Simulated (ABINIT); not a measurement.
**BaF2 (Fm-3m): refractive index against wavelength**

The refractive index of BaF2 (Fm-3m) below the direct gap (6.53 eV on the mesh) is read from one computed spectrum, n = √(Re ε).

Cell: a, b, c = 4.384, 4.384, 4.384 Å (primitive vectors), 3 atoms.

Method: ABINIT 10.8.3, LDA, independent particles, k-mesh 9×9×9, Lorentzian half width 0.04 eV.

Launch of the response step: `optic optic.abi`. The run took 56 s, its band step included, on 4 threads of Arm Neoverse V2 (shared host).

| wavelength (nm) | photon energy E (eV) | n |
| --- | --- | --- |
| 633 | 1.959 | 1.5893 |
| 532 | 2.331 | 1.5951 |
| 450 | 2.755 | 1.6033 |
| 405 | 3.061 | 1.6103 |
| 365 | 3.397 | 1.6192 |
| 308 | 4.025 | ? |
| 266 | 4.661 | 1.6676 |

In the single-oscillator model n² − 1 = E₀E_d/(E₀² − E²), so 1/(n² − 1) = E₀/E_d − E²/(E₀E_d) is linear in E².

Working, on the rows shown:

| x = E² (eV²) | y = 1/(n² − 1) |
| --- | --- |
| 3.83641 | 0.655362 |
| 5.43137 | 0.647524 |
| 7.59115 | 0.636711 |
| 9.37179 | 0.62772 |
| 11.5384 | 0.616596 |
| 21.7255 | 0.561517 |

Means: x̄ = 9.9158, ȳ = 0.62424. Σ(x − x̄)(y − ȳ) = -1.078, Σ(x − x̄)² = 204.9. Slope = -1.078 / 204.9 = -0.00526; intercept = ȳ − slope · x̄ = 0.6764. Turned back into n, the line misses the rows shown by at most 0.00073.

Question: Fill in the last column of the withheld row.

Answer: At x = 16.204 the line gives y = 0.59116, that is 1.6406. The run gave 1.6398, so the interpolation is off by 0.00081, 1.0 % of the range in the table.

Refitted with all rows, the slope is -0.005239 and the intercept 0.6763. These give E₀ = √(intercept/−slope) = 11.36 eV and E_d = E₀/intercept = 16.8 eV; E₀ is 1.7 times the direct gap. The electronic limit at long wavelengths, without lattice vibrations, is n = √(1 + 1/intercept) = 1.574. Excitons are left out and so are local fields; LDA gaps are as a rule too small. The values come from a sum over the points of one k-mesh and carry its error, which grows as the direct gap shrinks. Spin-orbit coupling is left out.
